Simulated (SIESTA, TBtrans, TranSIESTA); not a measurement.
# Transport through 1,5-pentanedithiolate between adatoms on two Au(111) faces, 3 x 3 cell (relaxed at zero bias, lead layers held), part 2 of 3

The experiment to be met: conductance 8.3e-4 G₀ ± 6.5e-5 at 300 K (scanning-tunnelling-microscope break junction, peak of the conductance histogram; Charge Transport in Single Au|Alkanedithiol|Au Junctions: Coordination Geometries and Conformational Degrees of Freedom (2008), arxiv:0802.2407). Aim: how much does the transmission of 1,5-pentanedithiolate between adatoms on two Au(111) faces, 3 x 3 cell (relaxed at zero bias, lead layers held) hang on the level of theory, and what does each level cost? The current runs along the third cell vector; the first and last atoms are layers of the leads.

SIESTA 5.4.2, TBtrans 5.4.2 and TranSIESTA 5.4.2; PBE, numerical atomic orbitals (DZP, SZP on the leads), PseudoDojo norm-conserving files converted to PSML; other levels are named step by step (the session's first sound run).

So far, transmission at the Fermi level: step 5 (T(E) at 0 V, 91 atoms, case PBE, DZP, SZP on leads, periodic) 0.00506. Also open channels of the lead: step 5 7.69.

## (6) Self-consistent junction, 0 V, 27 atoms, case leads gold chains, as built

This step: PBE, numerical atomic orbitals (DZP), PseudoDojo norm-conserving files converted to PSML; open system by non-equilibrium Green functions (TranSIESTA 5.4.2).

System of this step: 1,5-pentanedithiolate between two Au chains. The cell holds 27 atoms: 10 Au, 2 S, 10 H and 5 C. Cell: a = 11.955 Å, b = 12.387 Å, c = 32.228 Å, α = 90.0°, β = 90.0°, γ = 90.0°. Regions: left electrode layer, 3 atoms (3 Au); scattering region, 21 atoms (4 Au, 2 S, 10 H and 5 C); right electrode layer, 3 atoms (3 Au). Vacuum lies along a and b. The structure's axis is c.

Changed here: leads gold chains, as built. Chains are far cheaper leads than surfaces, but their narrow bands differ. The electrode was run again at this level first.

DEV.fdf reads:

```
SystemLabel DEV
NumberOfAtoms 27
NumberOfSpecies 4
%block ChemicalSpeciesLabel
  1 79 Au
  2 16 S
  3 1 H
  4 6 C
%endblock ChemicalSpeciesLabel
LatticeConstant 1.0 Ang
%block LatticeVectors
  11.954651 0.000000 0.000000
  0.000000 12.386638 0.000000
  0.000000 0.000000 32.227762
%endblock LatticeVectors
AtomicCoordinatesFormat Ang
%block AtomicCoordinatesAndAtomicSpecies
  5.977326 6.193319 1.300000 1
  5.977326 6.193319 3.900000 1
  5.977326 6.193319 6.500000 1
  5.977326 6.193319 9.100000 1
  5.977326 6.193319 11.700000 1
  7.027755 8.257053 12.100123 2
  8.701228 7.364884 13.568529 3
  8.701007 9.136634 13.573392 3
  8.058506 8.250630 13.594491 4
  7.189257 8.248562 14.849127 4
  6.540861 7.363309 14.857068 3
  6.538064 9.131782 14.857353 3
  8.702657 9.132945 16.113880 3
  8.052536 8.249484 16.113881 4
  8.704651 7.367496 16.113884 3
  6.538066 9.131791 17.370405 3
  6.540855 7.363318 17.370693 3
  7.189255 8.248568 17.378634 4
  8.058501 8.250634 18.633271 4
  8.701003 9.136638 18.654372 3
  8.701223 7.364888 18.659234 3
  7.027747 8.257057 20.127637 2
  5.977326 6.193319 20.527762 1
  5.977326 6.193319 23.127762 1
  5.977326 6.193319 25.727762 1
  5.977326 6.193319 28.327762 1
  5.977326 6.193319 30.927762 1
%endblock AtomicCoordinatesAndAtomicSpecies
XC.Functional GGA
XC.Authors PBE
PAO.BasisSize DZP
PAO.EnergyShift 0.01 Ry
PAO.SplitNorm 0.15
Mesh.Cutoff 300 Ry
ElectronicTemperature 300 K
Spin non-polarized
MaxSCFIterations 200
SCF.MustConverge true
SCF.DM.Tolerance 0.002
SCF.H.Tolerance 0.03 eV
TS.SCF.DM.Tolerance 0.0001
TS.SCF.H.Tolerance 2.205e-04 Ry
SCF.Mixer.Method Pulay
SCF.Mixer.Weight 0.1
SCF.Mixer.History 10
WriteMullikenPop 1
%block kgrid.MonkhorstPack
  1 0 0 0.0
  0 1 0 0.0
  0 0 5 0.0
%endblock kgrid.MonkhorstPack
%block TS.Elecs
  Left
  Right
%endblock TS.Elecs
%block TS.Elec.Left
  HS ELEC.TSHS
  DM-init bulk
  chemical-potential Left
  semi-inf-direction -A3
  electrode-position 1
  bulk true
  Eta 0.0001 eV
  Out-of-core true
  tbt.Out-of-core false
%endblock TS.Elec.Left
%block TS.Elec.Right
  HS ELEC.TSHS
  DM-init bulk
  chemical-potential Right
  semi-inf-direction +A3
  electrode-position end -1
  bulk true
  Eta 0.0001 eV
  Out-of-core true
  tbt.Out-of-core false
%endblock TS.Elec.Right
%block TS.ChemPots
  Left
  Right
%endblock TS.ChemPots
%block TS.ChemPot.Left
  mu V/2
  contour.eq
    begin
      C-Left
      T-Left
    end
%endblock TS.ChemPot.Left
%block TS.Contour.C-Left
  part circle
  from -130.0 eV + V/2 to -10 kT + V/2
  points 40
  method g-legendre
%endblock TS.Contour.C-Left
%block TS.Contour.T-Left
  part tail
  from prev to inf
  points 10
  method g-fermi
%endblock TS.Contour.T-Left
%block TS.ChemPot.Right
  mu -V/2
  contour.eq
    begin
      C-Right
      T-Right
    end
%endblock TS.ChemPot.Right
%block TS.Contour.C-Right
  part circle
  from -130.0 eV - V/2 to -10 kT - V/2
  points 40
  method g-legendre
%endblock TS.Contour.C-Right
%block TS.Contour.T-Right
  part tail
  from prev to inf
  points 10
  method g-fermi
%endblock TS.Contour.T-Right
TS.Elecs.Neglect.Principal true
TS.Contours.Eq.Pole 2.5 eV
%block TS.Contours.nEq
  neq
%endblock TS.Contours.nEq
%block TS.Contour.nEq.neq
  part line
  from -|V|/2 - 5 kT to |V|/2 + 5 kT
  delta 0.02 eV
  method mid-rule
%endblock TS.Contour.nEq.neq
SaveElectrostaticPotential true
DM.UseSaveDM true
SolutionMethod transiesta
TS.Voltage 0 eV
TS.SCF.dQ.Converge false
TS.Contours.nEq.Eta 0.005 eV
```

Launch:

```sh
> OMP_NUM_THREADS=1 mpirun -n 8 siesta DEV.fdf > chain.scf0.out
```

Elapsed: 38 s, on 8 MPI ranks of Arm Neoverse N1, shared host; peak memory 2.3 GiB.

The open region is not held to a fixed charge; it ends 0.080 electron under neutrality, which can shift levels.

## (7) Transmission at zero bias, 27 atoms, case leads gold chains, as built

This step: PBE, numerical atomic orbitals (DZP), PseudoDojo norm-conserving files converted to PSML; open system by non-equilibrium Green functions (TBtrans 5.4.2).

TBT.fdf reads:

```
TS.Voltage 0 eV
%block TBT.k
  1 0 0 0.0
  0 1 0 0.0
  0 0 1 0.0
%endblock TBT.k
%block TBT.Contour.line
  from -2.0125 eV to 2.0125 eV
  delta 0.025 eV
  method mid-rule
%endblock TBT.Contour.line
TBT.T.Bulk true
TBT.DOS.Gf true
TBT.T.Eig 3
TBT.Elecs.Eta 0.0001 eV
TBT.DOS.A true
TBT.Current.Orb true
%include DEV.fdf
```

Launch:

```sh
> OMP_NUM_THREADS=1 mpirun -n 8 tbtrans TBT.fdf > chain.tbt0.out
```

Wall time 1.9 s (8 MPI ranks); peak memory 0.26 GiB.

One spin. Transmission against energy, zero at the Fermi level:

```csv
energy (eV),transmission
-2.000,0.0245
-1.800,0.387
-1.775,0.434
-1.600,0.0503
-1.400,0.00248
-1.200,5.5e-4
-1.000,5.6e-4
-0.800,0.00117
-0.600,0.00436
-0.400,0.0955
-0.300,0.993
-0.200,0.988
0.000,0.00488
0.200,2.0e-4
0.400,1.3e-6
0.600,6.8e-5
0.800,1.1e-4
1.000,7.2e-5
1.200,2.1e-5
1.400,4.9e-7
1.600,5.6e-6
1.800,2.2e-5
2.000,4.4e-5
```

The conductance is 0.0118 G0, 2.3 times that of the case PBE, DZP, SZP on leads, periodic. That is a thermal mean; T at the Fermi level itself gives 0.00488 G0. The thermopower is positive, since T(E) falls through the Fermi level.

## (8) Self-consistent junction, 0 V, 91 atoms, case basis SZ, basis lead SZ

This step: PBE, numerical atomic orbitals (SZ, SZ on the leads), PseudoDojo norm-conserving files converted to PSML; periodic run of the junction (SIESTA 5.4.2).

System of this step: 1,5-pentanedithiolate between adatoms on two Au(111) faces, 3 x 3 cell as built, then relaxed. The cell holds 91 atoms: 74 Au, 2 S, 10 H and 5 C. Cell: a = 8.846 Å, b = 8.846 Å, c = 30.014 Å, α = 90.0°, β = 90.0°, γ = 60.0°. Regions: left electrode layer, 27 atoms (27 Au); scattering region, 37 atoms (20 Au, 2 S, 10 H and 5 C); right electrode layer, 27 atoms (27 Au). The structure's axis is c.

Changed here: basis SZ, basis lead SZ. A smaller basis is cheaper as a rule and a larger one more complete; the conductance shows what that is worth. The electrode was run again at this level first.

DEV.fdf reads:

```
SystemLabel DEV
NumberOfAtoms 91
NumberOfSpecies 4
%block ChemicalSpeciesLabel
  1 79 Au
  2 16 S
  3 1 H
  4 6 C
%endblock ChemicalSpeciesLabel
LatticeConstant 1.0 Ang
%block LatticeVectors
  8.845906 0.000000 0.000000
  4.422953 7.660779 0.000000
  0.000000 0.000000 30.014207
%endblock LatticeVectors
AtomicCoordinatesFormat Ang
%block AtomicCoordinatesAndAtomicSpecies
  0.000000 0.000000 1.203775 1
  1.474318 2.553593 1.203775 1
  2.948635 5.107186 1.203775 1
  2.948635 0.000000 1.203775 1
  4.422953 2.553593 1.203775 1
  5.897271 5.107186 1.203775 1
  5.897271 0.000000 1.203775 1
  7.371588 2.553593 1.203775 1
  8.845906 5.107186 1.203775 1
  1.474318 0.851198 3.611326 1
  2.948635 3.404791 3.611326 1
  4.422953 5.958384 3.611326 1
  4.422953 0.851198 3.611326 1
  5.897271 3.404791 3.611326 1
  7.371588 5.958384 3.611326 1
  7.371588 0.851198 3.611326 1
  8.845906 3.404791 3.611326 1
  10.320223 5.958384 3.611326 1
  2.948635 1.702395 6.018877 1
  4.422953 4.255988 6.018877 1
  5.897271 6.809581 6.018877 1
  5.897271 1.702395 6.018877 1
  7.371588 4.255988 6.018877 1
  8.845906 6.809581 6.018877 1
  8.845906 1.702395 6.018877 1
  10.320223 4.255988 6.018877 1
  11.794541 6.809581 6.018877 1
  4.419356 2.518004 8.113251 1
  3.873517 4.762929 8.687651 2
  6.087721 4.818199 9.768829 3
[... 55 atom lines left out ...]
  5.897271 1.702395 28.810432 1
  7.371588 4.255988 28.810432 1
  8.845906 6.809581 28.810432 1
  8.845906 1.702395 28.810432 1
  10.320223 4.255988 28.810432 1
  11.794541 6.809581 28.810432 1
%endblock AtomicCoordinatesAndAtomicSpecies
XC.Functional GGA
XC.Authors PBE
PAO.BasisSize SZ
PAO.EnergyShift 0.01 Ry
PAO.SplitNorm 0.15
Mesh.Cutoff 300 Ry
ElectronicTemperature 300 K
Spin non-polarized
MaxSCFIterations 200
SCF.MustConverge true
SCF.DM.Tolerance 0.0001
SCF.H.Tolerance 0.001 eV
SCF.Mixer.Method Pulay
SCF.Mixer.Weight 0.05
SCF.Mixer.History 10
WriteMullikenPop 1
%block PAO.BasisSizes
  Au SZ
%endblock PAO.BasisSizes
%block kgrid.MonkhorstPack
  4 0 0 0.0
  0 4 0 0.0
  0 0 2 0.0
%endblock kgrid.MonkhorstPack
%block TS.Elecs
  Left
  Right
%endblock TS.Elecs
%block TS.Elec.Left
  HS ELEC.TSHS
  chemical-potential Left
  semi-inf-direction -A3
  electrode-position 1
  bulk false
  Eta 0.0001 eV
  Out-of-core true
  tbt.Out-of-core false
%endblock TS.Elec.Left
%block TS.Elec.Right
  HS ELEC.TSHS
  chemical-potential Right
  semi-inf-direction +A3
  electrode-position end -1
  bulk false
  Eta 0.0001 eV
  Out-of-core true
  tbt.Out-of-core false
%endblock TS.Elec.Right
%block TS.ChemPots
  Left
  Right
%endblock TS.ChemPots
%block TS.ChemPot.Left
  mu V/2
  contour.eq
    begin
      C-Left
      T-Left
    end
%endblock TS.ChemPot.Left
%block TS.Contour.C-Left
  part circle
  from -130.0 eV + V/2 to -10 kT + V/2
  points 40
  method g-legendre
%endblock TS.Contour.C-Left
%block TS.Contour.T-Left
  part tail
  from prev to inf
  points 10
  method g-fermi
%endblock TS.Contour.T-Left
%block TS.ChemPot.Right
  mu -V/2
  contour.eq
    begin
      C-Right
      T-Right
    end
%endblock TS.ChemPot.Right
%block TS.Contour.C-Right
  part circle
  from -130.0 eV - V/2 to -10 kT - V/2
  points 40
  method g-legendre
%endblock TS.Contour.C-Right
%block TS.Contour.T-Right
  part tail
  from prev to inf
  points 10
  method g-fermi
%endblock TS.Contour.T-Right
TS.Elecs.Neglect.Principal true
TS.Contours.Eq.Pole 2.5 eV
%block TS.Contours.nEq
  neq
%endblock TS.Contours.nEq
%block TS.Contour.nEq.neq
  part line
  from -|V|/2 - 5 kT to |V|/2 + 5 kT
  delta 0.02 eV
  method mid-rule
%endblock TS.Contour.nEq.neq
SaveElectrostaticPotential true
DM.UseSaveDM true
SolutionMethod diagon
TS.HS.Save true
```

Launch:

```sh
> OMP_NUM_THREADS=1 mpirun -n 8 siesta DEV.fdf > sz.scf0.out
```

It took 6.3 min on 8 MPI ranks; peak memory 1.7 GiB.

The largest force on an atom between the electrode layers is 2.7 eV/Å.

## (9) Transmission at zero bias, 91 atoms, case basis SZ, basis lead SZ

This step: PBE, numerical atomic orbitals (SZ, SZ on the leads), PseudoDojo norm-conserving files converted to PSML; Hamiltonian of the periodic cell between leads' self-energies (TBtrans 5.4.2).

TBT.fdf reads:

```
TS.Voltage 0 eV
TBT.HS DEV.TSHS
%block TBT.k
  4 0 0 0.0
  0 4 0 0.0
  0 0 1 0.0
%endblock TBT.k
%block TBT.Contour.line
  from -1.02 eV to 1.02 eV
  delta 0.04 eV
  method mid-rule
%endblock TBT.Contour.line
TBT.T.Bulk true
TBT.DOS.Gf true
TBT.T.Eig 3
TBT.Elecs.Eta 0.0001 eV
%include DEV.fdf
```

Launch:

```sh
> OMP_NUM_THREADS=1 mpirun -n 8 tbtrans TBT.fdf > sz.tbt0.out
```

Wall time 4 min (8 MPI ranks); peak memory 0.56 GiB.

One spin. Transmission against energy, zero at the Fermi level:

energy (eV), transmission and a bar from the least value:
```
   -1.000    0.00354 ##############################
   -0.920    0.00312 ########################
   -0.880    0.00294 ######################
   -0.800    0.00264 ##################
   -0.720    0.00239 ##############
   -0.640    0.00218 ############
   -0.600    0.00209 ##########
   -0.520    0.00194 ########
   -0.440    0.00180 ######
   -0.360    0.00170 #####
   -0.320    0.00165 ####
   -0.240    0.00158 ###
   -0.160    0.00151 ###
   -0.120    0.00148 ##
   -0.040    0.00144 ##
    0.000    0.00142 #
    0.040    0.00140 #
    0.120    0.00137 #
    0.160    0.00136 
    0.240    0.00134 
    0.320    0.00133 
    0.360    0.00133 
    0.440    0.00132 
    0.520    0.00133 
    0.600    0.00135 
    0.640    0.00137 #
    0.720    0.00140 #
    0.800    0.00145 ##
    0.880    0.00150 ##
    0.920    0.00153 ###
    1.000    0.00160 ####
```

The conductance is 0.00142 G0, 0.28 times that of the case PBE, DZP, SZP on leads, periodic. At the Fermi level one eigenchannel carries it, with T = 0.0014 (means over the transverse mesh). The thermopower is positive, since T(E) falls through the Fermi level. By hand: Mott's formula S = −(π²k²T/3e) d ln T/dE has the factor 7.33 µV/K × eV at 300 K; T(−0.05 eV) = 0.001441 and T(+0.05 eV) = 0.001393 give a slope of -0.339 per eV and S ≈ 2.48 µV/K, against 2.47 from the full integral.

## (10) Self-consistent junction, 0 V, 91 atoms, case functional LDA

This step: LDA, numerical atomic orbitals (DZP, SZP on the leads), PseudoDojo norm-conserving files converted to PSML; periodic run of the junction (SIESTA 5.4.2).

Changed here: functional LDA. The functional moves the levels of the channel against the Fermi level. The electrode was run again at this level first.

Edit DEV.fdf of step 8 so:

```diff
@@ -55,5 +55,5 @@
 %endblock AtomicCoordinatesAndAtomicSpecies
-XC.Functional GGA
-XC.Authors PBE
-PAO.BasisSize SZ
+XC.Functional LDA
+XC.Authors PW92
+PAO.BasisSize DZP
 PAO.EnergyShift 0.01 Ry
@@ -72,3 +72,3 @@
 %block PAO.BasisSizes
-  Au SZ
+  Au SZP
 %endblock PAO.BasisSizes
```

Launch:

```sh
> OMP_NUM_THREADS=1 mpirun -n 8 siesta DEV.fdf > lda.scf0.out
```

Elapsed: 19 min, on 8 MPI ranks; peak memory 2.1 GiB.

The largest force on an atom between the electrode layers is 1.7 eV/Å; atoms there that the relaxation held count too.

## (11) Transmission at zero bias, 91 atoms, case functional LDA

This step: LDA, numerical atomic orbitals (DZP, SZP on the leads), PseudoDojo norm-conserving files converted to PSML; Hamiltonian of the periodic cell between leads' self-energies (TBtrans 5.4.2).

TBT.fdf is that of step 9.

Launch:

```sh
> OMP_NUM_THREADS=1 mpirun -n 8 tbtrans TBT.fdf > lda.tbt0.out
```

The job ended after 8.3 min (8 MPI ranks; peak memory 0.8 GiB).

One spin. Transmission against energy, zero at the Fermi level:

energy (eV), transmission and a bar:
```
   -1.000     0.0670 ##############################
   -0.960     0.0631 ############################
   -0.880     0.0526 #######################
   -0.840     0.0471 #####################
   -0.800     0.0417 ##################
   -0.720     0.0321 ##############
   -0.680     0.0277 ###########
   -0.640     0.0240 ##########
   -0.560     0.0182 #######
   -0.520     0.0158 ######
   -0.440     0.0120 ####
   -0.400     0.0106 ###
   -0.360     0.0094 ###
   -0.280     0.0077 ##
   -0.240     0.0071 ##
   -0.200     0.0067 ##
   -0.120     0.0062 #
   -0.080     0.0060 #
   -0.040     0.0058 #
    0.000     0.0055 #
    0.040     0.0052 #
    0.080     0.0048 #
    0.120     0.0044 #
    0.200     0.0037 
    0.240     0.0037 
    0.280     0.0040 
    0.360     0.0051 #
    0.400     0.0055 #
    0.440     0.0057 #
    0.520     0.0054 #
    0.560     0.0052 #
    0.640     0.0047 #
    0.680     0.0045 #
    0.720     0.0042 
    0.800     0.0039 
    0.840     0.0037 
    0.880     0.0036 
    0.960     0.0033 
    1.000     0.0032
```

The conductance is 0.00548 G0, 8.8 % over that of the case PBE, DZP, SZP on leads, periodic. At the Fermi level one eigenchannel carries it, with T = 0.0055 (means over the transverse mesh). The thermopower is positive, since T(E) falls through the Fermi level.

## (12) T(E) at 0 V, 91 atoms, case transverse k mesh 1×1

This step: PBE, numerical atomic orbitals (DZP, SZP on the leads), PseudoDojo norm-conserving files converted to PSML; Hamiltonian of the periodic cell between leads' self-energies (TBtrans 5.4.2).

Changed here: transverse k mesh 1×1. Tunnelling and scattering vary across the zone, so the transverse mesh is tested.

Edit TBT.fdf of step 11 so:

```diff
@@ -3,4 +3,4 @@
 %block TBT.k
-  4 0 0 0.0
-  0 4 0 0.0
+  1 0 0 0.0
+  0 1 0 0.0
   0 0 1 0.0
```

Launch:

```sh
> OMP_NUM_THREADS=1 mpirun -n 8 tbtrans TBT.fdf > gamma.tbt0.out
```

Elapsed: 52 s, on 8 MPI ranks; peak memory 0.8 GiB.

One spin. Transmission against energy, zero at the Fermi level:

```csv
energy (eV),transmission
-1.000,0.0501
-0.920,0.0366
-0.800,0.0220
-0.720,0.0154
-0.600,0.00484
-0.520,0.00227
-0.440,0.00129
-0.320,0.00151
-0.240,0.00337
-0.160,0.00745
-0.040,0.0144
0.000,0.0157
0.040,0.0162
0.160,0.0148
0.240,0.0130
0.320,0.0112
0.440,0.00903
0.520,0.00789
0.600,0.00697
0.720,0.00591
0.800,0.00537
0.920,0.00474
1.000,0.00441
```

The conductance is 0.0151 G0, 3.0 times that of the case PBE, DZP, SZP on leads, periodic. At the Fermi level one eigenchannel carries it, with T = 0.016.

## (13) Self-consistent junction, 0 V, 91 atoms

This step: PBE, numerical atomic orbitals (DZP, SZP on the leads), PseudoDojo norm-conserving files converted to PSML; open system by non-equilibrium Green functions (TranSIESTA 5.4.2).

Changed here: open boundaries. A periodic run needs no contour and no self-energies in its cycle; at zero bias it agrees with the open one where the leads screen well.

Edit DEV.fdf of step 10 so:

```diff
@@ -55,4 +55,4 @@
 %endblock AtomicCoordinatesAndAtomicSpecies
-XC.Functional LDA
-XC.Authors PW92
+XC.Functional GGA
+XC.Authors PBE
 PAO.BasisSize DZP
@@ -65,4 +65,6 @@
 SCF.MustConverge true
-SCF.DM.Tolerance 0.0001
-SCF.H.Tolerance 0.001 eV
+SCF.DM.Tolerance 0.002
+SCF.H.Tolerance 0.03 eV
+TS.SCF.DM.Tolerance 0.0001
+TS.SCF.H.Tolerance 2.205e-04 Ry
 SCF.Mixer.Method Pulay
@@ -160,3 +162,5 @@
 DM.UseSaveDM true
-SolutionMethod diagon
-TS.HS.Save true
+SolutionMethod transiesta
+TS.Voltage 0 eV
+TS.SCF.dQ.Converge false
+TS.Contours.nEq.Eta 0.005 eV
```

Launch:

```sh
> OMP_NUM_THREADS=1 mpirun -n 8 siesta DEV.fdf > open.scf0.out
```

The job ended after 26 min (8 MPI ranks; peak memory 2.4 GiB).

The run finished with changed settings (negf = true); it serves as a test.

The cycle met its tolerances with 2.2 electrons missing, so this case is not a sound solution and its transmission is not used. The charge balance is the check that shows it.

(Continued in part 3 of 3.)

[Logs are printed without paths, hosts, clocks, repeated set-up lines and the standing remarks that a program may print on its own settings, such as how far it seeks lower states.]

[Hosts, paths, dates, database ids (printed as entryN), source tags and the programs' standing remarks are cut or masked in the printed files.]
